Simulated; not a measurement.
# Mg_i (4-fold void) (+1) in a 72-atom cell of MgF2 (P4_2/mnm), part 2 of 2

Wanted: the geometry of Mg_i (4-fold void) at charge +1 in MgF2 (P4_2/mnm), and the states that it brings. We take a cell of 72 host atoms with 1 Mg put in.

Plane-wave PAW DFT, PBEsol; relaxation and single points of a defect supercell at fixed charge in a uniform background.

So far: The structure; Relaxing the atoms, PBEsol.

### 3. Levels and charges at this geometry

Level of this step: plane-wave PAW DFT, PBEsol; single point of a charged defect supercell on the structure relaxed with PBEsol; PAW set soft_1.

The relaxed structure is kept and the sampling changed to a 2×2×2 shifted mesh. This run also reports how far each state near the gap is spread, and the spin density at the nuclei.

The sampling is now a 2×2×2 shifted mesh.

qp1_M1.point/input.yaml

```yaml
crystal:
  checkpoint: "../qp1_M1.relax.run"
  host: checkpoint
total_charge: 1
basis:
  ecutwfc: 420
  xc_grid: 2
hamiltonian:
  xc: pbesol
  pseudopotentials: { kind: paw, paw: { folder: soft_1 }, xc_functional: pbe }
kpoints:
  mp_grid: { grid: [2, 2, 2], shift: [0.5, 0.5, 0.5] }
magnetization:
  spin_polarized: true
  initial_magnetization: 1
  spin_locking: { lock_magnetization: hard }
scf:
  occupations: { method: fermi_dirac, width: 0.01 }
  max_iter: 60
output:
  forces: true
  eigenvalues: true
  charged_corrections:
    epsilon: [2.03, 2.03, 2.06]
    static_epsilon: [5.73, 5.73, 4.84]
    defect_position: [0.0, 0.25, 0.25]
  eigenstates: { localisation: true }
  populations: true
  efg: {}
checkpoint:
  read: "../qp1_M1.relax.run"
  write: "../qp1_M1.point.run"
  compress: false
  write_wavefunctions: false
  write_every: 100000
```

Launch:

```bash
dft run input.yaml --threads 8 --pin off --max-ram 15073MiB --backend cpu --events-out ev --progress --plain --runs-dir out
```

Numbers of over 12 decimals in the logs are rounded to 6 here.

Output:

```text
[...]
crystal.checkpoint: the structure is that of <dir>, a `relax` run, at its step 8: its result, under pbesol at a charge of 1 e; 73 atoms read, 0 with a starting moment; crystal.structure_sha256 for this input is
[...]
Crystal: 73 atoms, lattice volume = 791.292 Å³
Basis set: ecut = 420 eV, 15483 PW (Γ), exchange–correlation on 128×128×128 points (8 copies of the dense FFT grid, shifted against one another)
Bands: 366, of which v1, the nominal top of the filled ones, is band 293 counted from 1 (292 counted from 0)
Symmetry: 1 space group operations
[...]
k-points: 4 of 8 (time reversal used)
[...]
Stability of the state it starts from, as read at its close in the collinear treatment: not read negative (Ritz values of 1 − χ₀K, real part plus size of imaginary part, from 0.99 to 1.2, by its mixing steps under no symmetry); [...]
Starting moments: Σ|m| = 1 μB on 73 of 73 sites; this step starts from the density that it was given
[...]
iter 1 solved again at ethr=7.39e-8 eV; its pass at ethr=3.10e-3 eV (dr2=4.32e-4 eV) is discarded
[...]
SCF iter   5: F=-86347.084516 eV  HF=-86347.084516 eV  |F-HF|=4.28e-9  |Δ(HF+E_count)|=   5.39e-8  Δρ=1.12e-6 (↑1.12e-6 ↓1.09e-6)  dr2=4.65e-8  dr2_m=5.66e-10  M=1.000 μB ∫|m|=1.019 μB  ethr=1.71e-11  ⟨swp⟩=6.0  Hψ=9759  notcnv=0
SCF 1 converged in 5 iterations: F = -86347.084516 eV  dr2 = 4.65e-8
[...]
SCF converged after 5 iterations
Magnetization: 1.0000 μB (293.0000 up, 292.0000 down)
Absolute magnetization: 1.0195 μB (∫|ρ↑−ρ↓|, with the PAW one-centre terms)
[...]
Per-site moments (μB) at R_I (Å): [(0.00497444, 0.794882), (0.00422469, 0.819100), (0.00216866, 0.796775), [... 70 left out ...]
Free energy (F): -86347.084516 eV
[...]
Internal energy: -86347.084516 eV  (E = F + TS)
E sigma→0 (E₀):  -86347.084516 eV
Fermi energy:    9.652082 (↑ 10.203284, ↓ 6.059584) eV
[...]
--- Forces (eV/Å), atoms counted from 1 ---
  atom   1  Mg     0.00531556    -0.00064156     0.00020796
  atom   2  Mg    -0.00178426     0.00021332     0.00238947
  [... 3 atoms left out ...]
  atom   6  F      0.00255988     0.00415119    -0.00587027
  [... 1 atom left out ...]
  atom   8  Mg    -0.00155422     0.00031813     0.00319213
  [... 2 atoms left out ...]
  atom  11  F     -0.00071095    -0.00011600     0.00007199
  atom  12  F     -0.00133411    -0.00086582    -0.00478423
  [... 24 atoms left out ...]
  atom  37  Mg    -0.00304891    -0.00068291     0.00006496
  [... 2 atoms left out ...]
  atom  40  F     -0.00152958    -0.00346723    -0.00489558
  [... 4 atoms left out ...]
  atom  45  F      0.00072881     0.00030784    -0.00045186
  atom  46  F      0.00102721     0.00080162    -0.00430732
  [... 26 atoms left out ...]
  atom  73  Mg    -0.00003632    -0.00091773     0.00563235
  max |Σ_I F_I| component: 2.59e-6 eV/Å
--- PAW observables at the nuclei: V_zz in 10²¹ V/m², potentials from the cell's mean, atoms counted from 1 ---
  atom   1  Mg V_zz =    -0.874652   η = 0.8349   by run symmetry: allowed
            electrostatic potential = -1100.159669 V   contact ρ = 7791.081460 e/Å³   contact ρ_s (e/Å³): all electrons +0.571423, valence +0.570217
  [... 8 lines on atoms farther from the defect left out ...]
  atom   6  F  V_zz =    -4.888610   η = 0.1314   by run symmetry: allowed
[...]
atom   8  Mg V_zz =    +1.449260   η = 0.7314   by run symmetry: allowed
[...]
atom  11  F  V_zz =    +2.096030   η = 0.5866   by run symmetry: allowed
[...]
atom  12  F  V_zz =    -4.873294   η = 0.1353   by run symmetry: allowed
[...]
atom  37  Mg V_zz =    -0.873908   η = 0.8351   by run symmetry: allowed
[...]
atom  40  F  V_zz =    -4.886688   η = 0.1320   by run symmetry: allowed
[...]
atom  45  F  V_zz =    +2.095635   η = 0.5871   by run symmetry: allowed
[...]
atom  46  F  V_zz =    -4.875646   η = 0.1351   by run symmetry: allowed
[...]
atom  73  Mg V_zz =    -1.534847   η = 0.2511   by run symmetry: allowed
[...]
F Makov-Payne    = n/a  (the rows are of the electrons' constant alone; dft place-levels tells what screens the charge)
[...]
--- Band table (eV; the first three rows and the last of 8) ---
[...]
[... further k-points left out ...]
--- Löwdin populations: 73 sites ---
  site symbol       q [e]    m [muB]
     0     Mg      8.3840     0.0420
     1     Mg      8.3723     0.0338
  [... 3 atoms left out ...]
     5      F      7.7612     0.0085
  [... 1 atom left out ...]
     7     Mg      8.4002     0.0574
  [... 2 atoms left out ...]
    10      F      7.7589     0.0095
    11      F      7.7612     0.0085
  [... 24 atoms left out ...]
    36     Mg      8.3839     0.0419
  [... 2 atoms left out ...]
    39      F      7.7612     0.0085
  [... 4 atoms left out ...]
    44      F      7.7589     0.0095
    45      F      7.7612     0.0085
  [... 26 atoms left out ...]
    72     Mg      8.4443     0.0801
  spilling = 0.004337 (of n_electrons = 585.000000)
```

The job ended after 1.8 min (8 threads of Arm Neoverse V1, shared host; peak memory 9.1 GiB).

The column dr2 measures how far the density is from self-consistency, as an energy; F and HF (Harris–Foulkes) agree once it is small.

Under PBEsol at a 2×2×2 shifted mesh the largest force component on this structure is 0.01 eV/Å.

States next to the filling edge at the first k-point, on the run's own zero (eigenstates.tsv). The participation number counts the atoms that a state is spread over, of 73; bands count from 0.

```csv
spin,band,energy (eV),occupation,participation,largest share on,share
down,286,2.133,1.00,14.2,F54,0.17
down,287,2.149,1.00,18.8,F16,0.12
down,288,2.183,1.00,19.9,F27,0.09
down,289,2.230,1.00,14.7,F34,0.14
down,290,2.258,1.00,20.7,F16,0.11
down,291,2.423,1.00,23.7,F72,0.09
down,292,9.695,0.00,60.5,F6,0.03
down,293,10.872,0.00,54.4,F40,0.04
down,294,11.039,0.00,53.7,F58,0.04
down,295,11.101,0.00,56.7,F5,0.03
down,296,11.971,0.00,55.3,F40,0.04
up,287,2.143,1.00,18.6,F16,0.12
up,288,2.176,1.00,19.9,F27,0.09
up,289,2.224,1.00,14.7,F34,0.14
up,290,2.253,1.00,20.7,F54,0.11
up,291,2.417,1.00,23.5,F72,0.09
up,292,9.609,1.00,58.8,F6,0.03
up,293,10.791,0.00,54.0,F40,0.04
up,294,10.968,0.00,53.2,F58,0.04
up,295,11.033,0.00,56.3,F5,0.03
up,296,11.900,0.00,55.0,F40,0.04
up,297,12.003,0.00,54.1,F22,0.04
```

Under PBEsol at the first k-point of a 2×2×2 shifted mesh, the highest filled state is spin up, spread over 59 of 73 atoms, and the lowest empty one, 0.09 eV above it, is spin down, spread over 61 of 73 atoms.

Löwdin populations of the atoms near the centre, and their excess over far atoms of the same element, which can also hold differences between inequivalent host sites (the log counts sites from 0):

```csv
atom,distance from the centre (Å),electrons,excess
Mg73,0.75,8.444,0.086
F40,1.61,7.761,-0.015
F6,1.61,7.761,-0.015
F11,2.04,7.759,-0.017
F45,2.04,7.759,-0.017
F46,2.57,7.761,-0.015
F12,2.58,7.761,-0.015
Mg37,2.64,8.384,0.026
```

The atoms' spheres hold 0.22 of the 1 μB, none over 0.01 μB.

Isotropic hyperfine couplings from the contact spin densities (Fermi contact term with core polarisation, no dipolar part), the largest:

```csv
atom,isotope,distance from the centre (Å),contact spin density (e/Å³),A (MHz)
F6,19F,1.61,1.13,703.6
F46,19F,2.57,1.13,702.3
F40,19F,1.61,1.13,702.1
F12,19F,2.58,1.12,701.0
F45,19F,2.04,1.05,657.1
F11,19F,2.04,1.05,657.0
F29,19F,4.15,0.586,365.3
F63,19F,4.15,0.586,365.2
F9,19F,3.44,0.559,348.7
F47,19F,3.43,0.559,348.7
```

From the caveats of place-levels on the PBEsol run of this state at a 2×2×2 shifted mesh, each cut to its opening words:

- charge +1 (1 μB): it parts from the run at its places by a charge that spreads by about 3.1 Å along one vector (1.6 Å or more is wide), by its potential at epsilon [2.03, 2.03, [...]
- charge +1 (1 μB): its displacements don't fall off away from the defect: farther atoms stand 0.057 Å off the host's places
- charge +1 (1 μB): flagged: stability check not made

### 4. Results

* charge: +1
* total moment: 1.00 μB, locked in the input
* energy gained in the first finished relaxation of this state as set up: 4.14 eV, from the start as set up
* largest displacement from the places given at the start: 0.76 Å
* neighbours of Mg73: F 1.89, F 1.89, F 2.01, F 2.01, F 2.01, F 2.01 Å
* highest filled state at the first k-point: spin up, spread over 59 of 73 atoms
* lowest empty state at the first k-point: 0.09 eV above it, spin down, spread over 61 of 73 atoms

What this shows: At charge +1 the cell relaxes by 4.14 eV from its start (a figure that depends in part on that start) in its first finished relaxation; after the last one (PBEsol) atoms stand up to 0.76 Å from the places given at the start; at the first k-point the highest filled state is spread over 59 of 73 atoms and the lowest empty one lies 0.09 eV above it. place-levels (PBEsol) holds charge +1 at 1 μB, and puts (+2/+1) at 6.16 eV and (+1/0) at 6.33 eV above the valence top, with a gap of 6.89 eV. The energy fell by 4.144 eV from the randomly displaced start; against the sites as typed, Mg73 ends farthest off, by 0.76 Å, once the mean shift is taken out. Mg73 ends 0.75 Å from where it was put, so the defect's name tells the start alone. Against a neutral run at the same places, place-levels reads the difference in charge as wide (3.11 Å where it is widest against the cell, wide from 1.61 Å); the carrier so read can be that of either run. Under PBEsol the spin or a carrier reads as spread out; as far as it is, those hyperfine couplings shrink as the cell grows and aren't those of a centre alone. Keep in mind: PBEsol makes the gap too small and tends to spread out bound carriers.

[Logs are printed without paths, hosts, clocks, repeated set-up lines and the standing remarks that a program may print on its own settings, such as how far it seeks lower states.]

[Hosts, paths, dates, database ids (printed as entryN), source tags and the programs' standing remarks are cut or masked in the printed files.]

[A defect's name tells the site on which it was built; relaxed atoms can leave that site.]

[For some hosts the program warned that the k-mesh of the response run may be too coarse for force constants and the static dielectric constant; such warnings are not shown here.]
